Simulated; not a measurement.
# GaN (P6_3mc): C_N, q = −1

How does the lattice of GaN (P6_3mc) respond to C_N at charge −1, and which states lie at the filling edge? The model is a cell of 72 host atoms with 1 N taken out and 1 C put in.

Main program and level: unnamed code; plane-wave PAW DFT, r2SCAN; relaxation and single points of a defect supercell at fixed charge in a uniform background.

## Step 1: The starting structure

The cell holds 72 atoms: 36 Ga, 35 N and 1 C. Cell: a = 9.550 Å, b = 9.550 Å, c = 10.368 Å, α = 90.0°, β = 90.0°, γ = 120.0°. It derives from GaN (space group P6_3mc). Nearest the centre at fractional (0.556, 0.444, 0.438): C35 at 0.00 Å, Ga26 at 1.95 Å, Ga58 at 1.95 Å, Ga34 at 1.95 Å, Ga33 at 1.95 Å, N28 at 3.18 Å, N32 at 3.18 Å, N60 at 3.18 Å. The cell carries charge −1.

As a file:

```xyz
72
Lattice="9.5498 0.0000 0.0000 -4.7749 8.2704 0.0000 0.0000 0.0000 10.3677" Properties=species:S:1:pos:R:3 pbc="T T T"
Ga    1.5916    0.9189    2.5873
Ga    0.0000    1.8379    5.1792
N     1.5916    0.9189    4.5405
N     0.0000    1.8379    1.9486
Ga    1.5916    0.9189    7.7711
Ga    0.0000    1.8379   10.3630
N     1.5916    0.9189    9.7243
N     0.0000    1.8379    7.1324
Ga    0.0000    3.6757    2.5873
Ga   -1.5916    4.5947    5.1792
N     0.0000    3.6757    4.5405
N    -1.5916    4.5947    1.9486
Ga    0.0000    3.6757    7.7711
Ga   -1.5916    4.5947   10.3630
N     0.0000    3.6757    9.7243
N    -1.5916    4.5947    7.1324
Ga   -1.5916    6.4325    2.5873
Ga   -3.1833    7.3515    5.1792
N    -1.5916    6.4325    4.5405
N    -3.1833    7.3515    1.9486
Ga   -1.5916    6.4325    7.7711
Ga   -3.1833    7.3515   10.3630
N    -1.5916    6.4325    9.7243
N    -3.1833    7.3515    7.1324
Ga    4.7749    0.9189    2.5873
Ga    3.1833    1.8379    5.1792
N     4.7749    0.9189    4.5405
N     3.1833    1.8379    1.9486
Ga    4.7749    0.9189    7.7711
Ga    3.1833    1.8379   10.3630
N     4.7749    0.9189    9.7243
N     3.1833    1.8379    7.1324
Ga    3.1833    3.6757    2.5873
Ga    1.5916    4.5947    5.1792
C     3.1833    3.6757    4.5405
N     1.5916    4.5947    1.9486
Ga    3.1833    3.6757    7.7711
Ga    1.5916    4.5947   10.3630
N     3.1833    3.6757    9.7243
N     1.5916    4.5947    7.1324
Ga    1.5916    6.4325    2.5873
Ga    0.0000    7.3515    5.1792
N     1.5916    6.4325    4.5405
N     0.0000    7.3515    1.9486
Ga    1.5916    6.4325    7.7711
Ga    0.0000    7.3515   10.3630
N     1.5916    6.4325    9.7243
N     0.0000    7.3515    7.1324
Ga    7.9582    0.9189    2.5873
Ga    6.3665    1.8379    5.1792
N     7.9582    0.9189    4.5405
N     6.3665    1.8379    1.9486
Ga    7.9582    0.9189    7.7711
Ga    6.3665    1.8379   10.3630
N     7.9582    0.9189    9.7243
N     6.3665    1.8379    7.1324
Ga    6.3665    3.6757    2.5873
Ga    4.7749    4.5947    5.1792
N     6.3665    3.6757    4.5405
N     4.7749    4.5947    1.9486
Ga    6.3665    3.6757    7.7711
Ga    4.7749    4.5947   10.3630
N     6.3665    3.6757    9.7243
N     4.7749    4.5947    7.1324
Ga    4.7749    6.4325    2.5873
Ga    3.1833    7.3515    5.1792
N     4.7749    6.4325    4.5405
N     3.1833    7.3515    1.9486
Ga    4.7749    6.4325    7.7711
Ga    3.1833    7.3515   10.3630
N     4.7749    6.4325    9.7243
N     3.1833    7.3515    7.1324
```

Screening for the image-charge correction: ε∞ = (5.83, 5.83, 6.02), ε0 = (10.10, 10.10, 11.19), computed on the host (DFPT, PBEsol, on the r2SCAN cell), and a cell off the functional's own equilibrium shifts the ionic part.

The cell's shortest repeat is 9.5 Å.

## Step 2: Geometry, r2SCAN

Each atom starts 0.05 Å or so off its site in a random direction: a symmetric start keeps its symmetry, and would miss off-centre moves and Jahn–Teller distortions. Forces are taken at one point at (¼, ¼, ¼). The cell holds 1 electron more than the neutral one, with a uniform background that keeps it neutral on the whole.

File qm1.relax/input.yaml:

```yaml
crystal:
  lattice:
    - [9.54981763, 0.0, 0.0]
    - [-4.77490882, 8.27038467, 0.0]
    - [0.0, 0.0, 10.36766323]
  atoms:
    - { symbol: Ga, position: [0.22222222, 0.11111111, 0.24955312] }
    - { symbol: Ga, position: [0.11111111, 0.22222222, 0.49955312] }
    - { symbol: "N", position: [0.22222222, 0.11111111, 0.43794688] }
    - { symbol: "N", position: [0.11111111, 0.22222222, 0.18794688] }
    - { symbol: Ga, position: [0.22222222, 0.11111111, 0.74955312] }
    - { symbol: Ga, position: [0.11111111, 0.22222222, 0.99955312] }
    - { symbol: "N", position: [0.22222222, 0.11111111, 0.93794688] }
    - { symbol: "N", position: [0.11111111, 0.22222222, 0.68794688] }
    - { symbol: Ga, position: [0.22222222, 0.44444444, 0.24955312] }
    - { symbol: Ga, position: [0.11111111, 0.55555556, 0.49955312] }
    - { symbol: "N", position: [0.22222222, 0.44444444, 0.43794688] }
    - { symbol: "N", position: [0.11111111, 0.55555556, 0.18794688] }
    - { symbol: Ga, position: [0.22222222, 0.44444444, 0.74955312] }
    - { symbol: Ga, position: [0.11111111, 0.55555556, 0.99955312] }
    - { symbol: "N", position: [0.22222222, 0.44444444, 0.93794688] }
    - { symbol: "N", position: [0.11111111, 0.55555556, 0.68794688] }
    - { symbol: Ga, position: [0.22222222, 0.77777778, 0.24955312] }
    - { symbol: Ga, position: [0.11111111, 0.88888889, 0.49955312] }
    - { symbol: "N", position: [0.22222222, 0.77777778, 0.43794688] }
    - { symbol: "N", position: [0.11111111, 0.88888889, 0.18794688] }
    - { symbol: Ga, position: [0.22222222, 0.77777778, 0.74955312] }
    - { symbol: Ga, position: [0.11111111, 0.88888889, 0.99955312] }
    - { symbol: "N", position: [0.22222222, 0.77777778, 0.93794688] }
    - { symbol: "N", position: [0.11111111, 0.88888889, 0.68794688] }
    - { symbol: Ga, position: [0.55555556, 0.11111111, 0.24955312] }
    - { symbol: Ga, position: [0.44444444, 0.22222222, 0.49955312] }
    - { symbol: "N", position: [0.55555556, 0.11111111, 0.43794688] }
    - { symbol: "N", position: [0.44444444, 0.22222222, 0.18794688] }
    - { symbol: Ga, position: [0.55555556, 0.11111111, 0.74955312] }
    - { symbol: Ga, position: [0.44444444, 0.22222222, 0.99955312] }
    - { symbol: "N", position: [0.55555556, 0.11111111, 0.93794688] }
    - { symbol: "N", position: [0.44444444, 0.22222222, 0.68794688] }
    - { symbol: Ga, position: [0.55555556, 0.44444444, 0.24955312] }
    - { symbol: Ga, position: [0.44444444, 0.55555556, 0.49955312] }
    - { symbol: C, position: [0.55555556, 0.44444444, 0.43794688] }
    - { symbol: "N", position: [0.44444444, 0.55555556, 0.18794688] }
    - { symbol: Ga, position: [0.55555556, 0.44444444, 0.74955312] }
    - { symbol: Ga, position: [0.44444444, 0.55555556, 0.99955312] }
    - { symbol: "N", position: [0.55555556, 0.44444444, 0.93794688] }
    - { symbol: "N", position: [0.44444444, 0.55555556, 0.68794688] }
    - { symbol: Ga, position: [0.55555556, 0.77777778, 0.24955312] }
    - { symbol: Ga, position: [0.44444444, 0.88888889, 0.49955312] }
    - { symbol: "N", position: [0.55555556, 0.77777778, 0.43794688] }
    - { symbol: "N", position: [0.44444444, 0.88888889, 0.18794688] }
    - { symbol: Ga, position: [0.55555556, 0.77777778, 0.74955312] }
    - { symbol: Ga, position: [0.44444444, 0.88888889, 0.99955312] }
    - { symbol: "N", position: [0.55555556, 0.77777778, 0.93794688] }
    - { symbol: "N", position: [0.44444444, 0.88888889, 0.68794688] }
    - { symbol: Ga, position: [0.88888889, 0.11111111, 0.24955312] }
    - { symbol: Ga, position: [0.77777778, 0.22222222, 0.49955312] }
    - { symbol: "N", position: [0.88888889, 0.11111111, 0.43794688] }
    - { symbol: "N", position: [0.77777778, 0.22222222, 0.18794688] }
    - { symbol: Ga, position: [0.88888889, 0.11111111, 0.74955312] }
    - { symbol: Ga, position: [0.77777778, 0.22222222, 0.99955312] }
    - { symbol: "N", position: [0.88888889, 0.11111111, 0.93794688] }
    - { symbol: "N", position: [0.77777778, 0.22222222, 0.68794688] }
    - { symbol: Ga, position: [0.88888889, 0.44444444, 0.24955312] }
    - { symbol: Ga, position: [0.77777778, 0.55555556, 0.49955312] }
    - { symbol: "N", position: [0.88888889, 0.44444444, 0.43794688] }
    - { symbol: "N", position: [0.77777778, 0.55555556, 0.18794688] }
    - { symbol: Ga, position: [0.88888889, 0.44444444, 0.74955312] }
    - { symbol: Ga, position: [0.77777778, 0.55555556, 0.99955312] }
    - { symbol: "N", position: [0.88888889, 0.44444444, 0.93794688] }
    - { symbol: "N", position: [0.77777778, 0.55555556, 0.68794688] }
    - { symbol: Ga, position: [0.88888889, 0.77777778, 0.24955312] }
    - { symbol: Ga, position: [0.77777778, 0.88888889, 0.49955312] }
    - { symbol: "N", position: [0.88888889, 0.77777778, 0.43794688] }
    - { symbol: "N", position: [0.77777778, 0.88888889, 0.18794688] }
    - { symbol: Ga, position: [0.88888889, 0.77777778, 0.74955312] }
    - { symbol: Ga, position: [0.77777778, 0.88888889, 0.99955312] }
    - { symbol: "N", position: [0.88888889, 0.77777778, 0.93794688] }
    - { symbol: "N", position: [0.77777778, 0.88888889, 0.68794688] }
  host:
    repeats: [3, 3, 2]
    atoms:
      - { symbol: Ga, position: [0.66666667, 0.33333333, 0.49910624] }
      - { symbol: Ga, position: [0.33333333, 0.66666667, 0.99910624] }
      - { symbol: "N", position: [0.66666667, 0.33333333, 0.87589376] }
      - { symbol: "N", position: [0.33333333, 0.66666667, 0.37589376] }
total_charge: -1
basis:
  ecutwfc: 500
  xc_grid: 2
hamiltonian:
  xc: r2scan
  pseudopotentials: { kind: paw, paw: { folder: soft_1 } }
kpoints:
  mp_grid: { grid: [1, 1, 1], shift: [0.25, 0.25, 0.25] }
scf:
  occupations: { method: fixed }
  max_iter: 80
output:
  forces: true
  charged_corrections:
    epsilon: [5.83, 5.83, 6.02]
    static_epsilon: [10.1, 10.1, 11.19]
    defect_position: [0.555556, 0.444444, 0.437947]
relax:
  f_tol: 0.02
  max_steps: 80
  random_displacement: { amplitude: 0.05, seed: 9637 }
checkpoint:
  write: "../qm1.relax.run"
  compress: false
  write_wavefunctions: true
  write_every: 100000
```

Command:

```bash
$ dft run input.yaml --threads 4 --pin off --max-ram 15073MiB --backend cpu --events-out ev --progress --plain --runs-dir out
```

Numbers of over 12 decimals in the logs are rounded to 6 here.

The program printed:

```text
[... repeated set-up lines and file paths are left out, and long positions are rounded to six places ...]
Engine: dft, aarch64-unknown-linux-gnu
Pseudopotentials: kind: paw
Pseudopotential: Ga, paw, valence charge 13, recommended cutoff 500 eV (meta_gga), soft_1/Ga.paw
Pseudopotential: N, paw, valence charge 5, recommended cutoff 500 eV (meta_gga), soft_1/N.paw
Pseudopotential: C, paw, valence charge 4, recommended cutoff 500 eV (meta_gga), soft_1/C.paw
Functional definition: r2SCAN
  parameter k0 = 0.174
  parameter k1 = 0.065
  parameter a1 = 4.9479
  exchange = r2scan_x(k0 = k0, k1 = k1, a1 = a1)
  correlation = r2scan_c
Crystal: 72 atoms, lattice volume = 818.845 Å³
Basis set: ecut = 500 eV, 20899 PW (Γ), exchange–correlation on 144×144×160 points (8 copies of the dense FFT grid, shifted against one another)
Bands: 396, of which v1, the nominal top of the filled ones, is band 324 counted from 1 (323 counted from 0)
Symmetry: 1 space group operations
k-points: 1
Non-local potential: Ga, projectors of the file, l = 0: 2, l = 1: 2, l = 2: 3, l = 3: 1
Non-local potential: N, projectors of the file, l = 0: 2, l = 1: 2, l = 2: 1
Non-local potential: C, projectors of the file, l = 0: 2, l = 1: 2, l = 2: 1
PAW form: soft (Blöchl's): semilocal exchange-correlation on the pseudo side does not see the compensation charge
PAW frozen core: Ga, regenerated for the run's functional (the file was generated under x = pbe(κ = 0.804, μ = 0.219515), c = pbe(β = 0.066725))
PAW frozen core: N, regenerated for the run's functional (the file was generated under x = pbe(κ = 0.804, μ = 0.219515), c = pbe(β = 0.066725))
PAW frozen core: C, regenerated for the run's functional (the file was generated under x = pbe(κ = 0.804, μ = 0.219515), c = pbe(β = 0.066725))
PAW one-centre angular grid: Ga, 590 points (default); XC on 160 Gauss nodes
PAW one-centre angular grid: N, 302 points (default); XC on 160 Gauss nodes
PAW one-centre angular grid: C, 302 points (default); XC on 219 of its mesh's 2255 points in the sphere
Initial density: superposition of atomic densities (chi_scale 0.1, normalization cell, long waves kept (reshape's long-wave potential 0.20 eV rms))
Initial wavefunctions: pseudopotential atomic-orbital guess
Functional: x = r2scan, c = r2scan; τ floored in thin density (d = 2e-4 eV/Å³)
SCF iter   1: F=—  HF=-150220.679170 eV  |F-HF|=—  |Δ(HF+E_count)|=         —  Δρ=1.12e-1  dr2=9.33e1  dr2_τ=1.05e1  ethr=3.10e-3  ⟨swp⟩=4.0  Hψ=1043  notcnv=0  defer=68
preconditioner: auto → Resta (q_TF=auto, 2.624 Å⁻¹)  ε∞=4.5  [insulator: Δε(μ)=4.421 eV  Ē_g=17.739 eV  n_scr=236 (ndim 8)  ℏωp=33.0 eV  f_vac=0.000  ε∞_Penn≈4.5]
SCF iter   2: F=—  HF=-150202.031101 eV  |F-HF|=—  |Δ(HF+E_count)|=    1.86e1  Δρ=5.02e-2  dr2=1.33e1  dr2_τ=1.32e0  ethr=3.10e-3  ⟨swp⟩=3.0  Hψ=765  notcnv=0  defer=69
SCF iter   3: F=—  HF=-150203.352780 eV  |F-HF|=—  |Δ(HF+E_count)|=    1.32e0  Δρ=1.74e-2  dr2=1.96e0  dr2_τ=1.35e-1  ethr=2.05e-3  ⟨swp⟩=2.0  Hψ=444  notcnv=0  defer=68
SCF iter   4: F=—  HF=-150203.305221 eV  |F-HF|=—  |Δ(HF+E_count)|=   4.76e-2  Δρ=3.68e-3  dr2=1.02e-1  dr2_τ=1.49e-2  ethr=3.02e-4  ⟨swp⟩=2.0  Hψ=543  notcnv=0  defer=70
SCF iter   5: F=—  HF=-150203.320633 eV  |F-HF|=—  |Δ(HF+E_count)|=   1.54e-2  Δρ=2.28e-3  dr2=2.25e-2  dr2_τ=8.85e-4  ethr=1.57e-5  ⟨swp⟩=2.0  Hψ=652  notcnv=0  defer=70
SCF iter   6: F=—  HF=-150203.320734 eV  |F-HF|=—  |Δ(HF+E_count)|=   1.01e-4  Δρ=6.29e-4  dr2=4.16e-3  dr2_τ=2.75e-4  ethr=3.48e-6  ⟨swp⟩=2.0  Hψ=656  notcnv=0  defer=70
SCF iter   7: F=—  HF=-150203.320332 eV  |F-HF|=—  |Δ(HF+E_count)|=   4.02e-4  Δρ=1.50e-4  dr2=1.97e-4  dr2_τ=7.95e-6  ethr=6.42e-7  ⟨swp⟩=2.0  Hψ=628  notcnv=0  defer=70
SCF iter   8: F=—  HF=-150203.320442 eV  |F-HF|=—  |Δ(HF+E_count)|=   1.10e-4  Δρ=4.60e-5  dr2=1.45e-5  dr2_τ=1.03e-6  ethr=3.04e-8  ⟨swp⟩=2.0  Hψ=654  notcnv=0  defer=70
SCF iter   9: F=-150203.320446 eV  HF=-150203.320450 eV  |F-HF|=4.46e-6  |Δ(HF+E_count)|=   7.67e-6  Δρ=2.71e-5  dr2=6.01e-6  dr2_τ=8.20e-7  ethr=1.54e-9  ⟨swp⟩=3.0  Hψ=1048  notcnv=0
SCF 1 converged in 9 iterations: F = -150203.320446 eV  dr2 = 6.01e-6
  greatest PAW one-centre occupation: 0.994 electrons in one spin orbital (limit 2), on the Ga atom at site 5 (counted from 0), in its partial waves of l = 2
relax step   1: F+E_penalty+E_count = -150203.32044562 eV  Δ(F+E_penalty+E_count) = +0.000e0 eV  max|allowed force component| = 1.804e0 eV/Å  Δτ_max = 0.0000 Å  (9 SCF iters, dr2 threshold 1.00e-5 eV, accepted)
[... the SCF cycles and remarks between the steps are left out from here to the last step ...]
relax step   2: F+E_penalty+E_count = -150204.60522391 eV  Δ(F+E_penalty+E_count) = -1.285e0 eV  max|allowed force component| = 8.282e-1 eV/Å  Δτ_max = 0.0656 Å  (6 SCF iters, dr2 threshold 1.00e-4 eV, accepted)
relax step   3: F+E_penalty+E_count = -150204.98639609 eV  Δ(F+E_penalty+E_count) = -3.812e-1 eV  max|allowed force component| = 5.007e-2 eV/Å  Δτ_max = 0.0437 Å  (6 SCF iters, dr2 threshold 4.29e-5 eV, accepted)
relax step   4: F+E_penalty+E_count = -150204.98748116 eV  Δ(F+E_penalty+E_count) = -1.085e-3 eV  max|allowed force component| = 6.112e-2 eV/Å  Δτ_max = 0.0051 Å  (6 SCF iters, accepted)
SCF iter   1: F=—  HF=-150204.987087 eV  |F-HF|=—  |Δ(HF+E_count)|=         —  Δρ=2.29e-4  dr2=2.04e-4  dr2_τ=5.25e-4  ethr=3.40e-7  ⟨swp⟩=4.0  Hψ=895  notcnv=0  defer=70
SCF iter   2: F=—  HF=-150204.987202 eV  |F-HF|=—  |Δ(HF+E_count)|=   1.15e-4  Δρ=1.22e-4  dr2=5.77e-5  dr2_τ=6.38e-7  ethr=3.15e-8  ⟨swp⟩=2.0  Hψ=756  notcnv=0  defer=66
SCF iter   3: F=—  HF=-150204.987696 eV  |F-HF|=—  |Δ(HF+E_count)|=   4.94e-4  Δρ=1.76e-5  dr2=2.51e-6  dr2_τ=3.17e-7  ethr=8.91e-9  ⟨swp⟩=2.0  Hψ=574  notcnv=0  defer=66
SCF iter   4: F=—  HF=-150204.987696 eV  |F-HF|=—  |Δ(HF+E_count)|=   3.95e-7  Δρ=9.51e-6  dr2=5.59e-7  dr2_τ=8.01e-8  ethr=3.87e-10  ⟨swp⟩=2.0  Hψ=654  notcnv=0  defer=66
SCF iter   5: F=-150204.987696 eV  HF=-150204.987696 eV  |F-HF|=7.39e-9  |Δ(HF+E_count)|=   1.10e-7  Δρ=3.41e-6  dr2=8.51e-8  dr2_τ=2.67e-9  ethr=1.54e-11  ⟨swp⟩=2.0  Hψ=1373  notcnv=0
SCF 5 converged in 5 iterations: F = -150204.987696 eV  dr2 = 8.51e-8
relax step   5: F+E_penalty+E_count = -150204.98769585 eV  Δ(F+E_penalty+E_count) = -2.147e-4 eV  max|allowed force component| = 3.687e-3 eV/Å  Δτ_max = 0.0035 Å  (5 SCF iters, accepted)
NSCF: frozen V_eff on 1 k-points
the band table was solved once a step of the walk had ended and its energy, with any forces and stress, was formed, with the checks that follow a solve (1512 applications of the Hamiltonian). They found nothing against the state; [...]
iter 1 solved again at ethr=1.31e-11 eV; its pass at ethr=3.10e-3 eV (dr2=8.50e-8 eV) is discarded
SCF iter   1: F=—  HF=-150204.987696 eV  |F-HF|=—  |Δ(HF+E_count)|=         —  Δρ=3.41e-6  dr2=8.51e-8  dr2_τ=2.67e-9  ethr=1.31e-11  ⟨swp⟩=1.0  Hψ=1101  notcnv=0
SCF iter   2: F=-150204.987696 eV  HF=-150204.987696 eV  |F-HF|=9.69e-9  |Δ(HF+E_count)|=   9.87e-9  Δρ=2.00e-6  dr2=3.15e-8  dr2_τ=9.60e-10  ethr=1.31e-11  ⟨swp⟩=3.0  Hψ=1020  notcnv=0
SCF 6 converged in 2 iterations: F = -150204.987696 eV  dr2 = 3.15e-8
NSCF: frozen V_eff on 1 k-points
the band table was solved once a step of the walk had ended and its energy, with any forces and stress, was formed, with the checks that follow a solve (1121 applications of the Hamiltonian). They found nothing against the state; [...]
SCF converged after 2 iterations
Free energy (F): -150204.987696 eV
Harris-Foulkes:  -150204.987696 eV  (|F-HF|=9.69e-9)
Internal energy: -150204.987696 eV  (E = F + TS)
E sigma→0 (E₀):  -150204.987696 eV
Fermi energy:    9.596099 eV
--- Per-component energies (eV) ---
  E_band       = -531.453114
  E_kinetic    = 8632.920356
  E_local      = -50893.977827  (includes V_loc(G=0)·N_el)
  E_nonlocal   = -1922.820910
  E_hartree    = 32336.648265
  E_xc         = -4172.190504
  E_vxc        = -5040.852013  (∫ρ·V_xc dr)
  E_paw        = -77058.562044  (= ΣΔE_a)
  E_vpaw       = -16254.406176  (= ΣTr[D̂ρ^β])
  E_aug_tail   = 0.000879  (compensation charges beyond the density's cutoff)
  E_vtau       = 274.385815  (kinetic-family band-sum trace: ∫τ·v_τ [+ j·A + Jᵃ·Aᵃ] dr)
  E_ewald      = -57102.436017
  E_core_change = -24.569894  (= ΣΔE_core)
  E_smearing   = -0.000000  (= −TS)
  E_closure    = 0.000000  (closes the sum)
  E_deformation_potential = -18.108961  (in the stress; not in F)
  Σ components = -150204.987696   (vs F -150204.987696, Δ=0.00e0)
--- Forces (eV/Å), atoms counted from 1 ---
  atom   1  Ga    -0.00035378    -0.00038590     0.00234432
  atom   2  Ga     0.00036939     0.00125455    -0.00119038
  [... 23 atoms left out ...]
  atom  26  Ga    -0.00134882     0.00053296     0.00331854
  [... 1 atom left out ...]
  atom  28  N      0.00002584    -0.00233573    -0.00161381
  [... 3 atoms left out ...]
  atom  32  N     -0.00020080     0.00136620    -0.00123444
  atom  33  Ga    -0.00043533     0.00064973     0.00379980
  atom  34  Ga    -0.00127035     0.00070462     0.00350478
  atom  35  C      0.00147969     0.00061811    -0.00228276
  atom  36  N     -0.00077509    -0.00037377    -0.00078358
  [... 21 atoms left out ...]
  atom  58  Ga    -0.00203074     0.00002233     0.00207348
  [... 1 atom left out ...]
  atom  60  N      0.00031491    -0.00078264    -0.00168947
  [... 3 atoms left out ...]
  atom  64  N     -0.00095775    -0.00047128    -0.00036273
  [... 8 atoms left out ...]
  max |Σ_I F_I| component: 8.37e-3 eV/Å
--- Charged-cell corrections in eV (Makov–Payne, q = -1.000 e, ε = [10.100, 10.100, 11.190]) ---
  F (periodic)     = -150204.987696  (uncorrected; the corrections below are reported, never added to it)
  E_corr1          = +0.209877  (monopole, q²α_M/2ε̄L, of the cell on which ε is isotropic)
  F Makov-Payne    = -150204.777819  (F + E_corr1; no measured alignment; for a localised charge, not one spread in a band: unchecked)
  no potential alignment in this run, which stands beside a crystal: run the host's input off dft write-host-input, and read the two finished runs by dft place-levels (neither reads a slab, a wire or a sheet, whose cell leaves a vacuum)
--- Band table (eV) ---
  k-point 0: bands = ["-7.1459", "-6.9540", "-6.9007", "-6.8451", [... 388 left out ...] "18.6446", "18.6640", "18.7207", "18.8518"]
--- Relaxed structure (5 steps of the walk, 5 accepted, 0 SCFs on fresh bases) ---
  F+E_penalty+E_count = -150204.98769585 eV   max|allowed force component| = 3.687e-3 eV/Å
  atoms:
    - { symbol: Ga, position: [0.224568, 0.112079, 0.250426] }
    - { symbol: Ga, position: [0.112962, 0.223562, 0.498791] }
    [... 23 atoms left out ...]
    - { symbol: Ga, position: [0.446673, 0.226016, 0.499255] }
    [... 1 atom left out ...]
    - { symbol: N, position: [0.444737, 0.221215, 0.184956] }
    [... 3 atoms left out ...]
    - { symbol: N, position: [0.444286, 0.220336, 0.690314] }
    - { symbol: Ga, position: [0.556501, 0.444808, 0.251854] }
    - { symbol: Ga, position: [0.446349, 0.554896, 0.499169] }
    - { symbol: C, position: [0.555907, 0.445281, 0.438122] }
    - { symbol: N, position: [0.444659, 0.556622, 0.184965] }
    [... 21 atoms left out ...]
    - { symbol: Ga, position: [0.775232, 0.554573, 0.499226] }
    [... 1 atom left out ...]
    - { symbol: N, position: [0.780058, 0.556538, 0.184937] }
    [... 3 atoms left out ...]
    - { symbol: N, position: [0.780888, 0.556972, 0.690285] }
    [... 8 atoms left out ...]
```

Elapsed: 2.3 min, on 4 threads of Arm Neoverse V2, shared host; peak memory 2.8 GiB.

[end of part 1 of 2]

[Logs are printed without paths, hosts, clocks, repeated set-up lines and the standing remarks that a program may print on its own settings, such as how far it seeks lower states.]

[Hosts, paths, dates, database ids (printed as entryN), source tags and the programs' standing remarks are cut or masked in the printed files.]

[A defect's name tells the site on which it was built; relaxed atoms can leave that site.]

[For some hosts the program warned that the k-mesh of the response run may be too coarse for force constants and the static dielectric constant; such warnings are not shown here.]
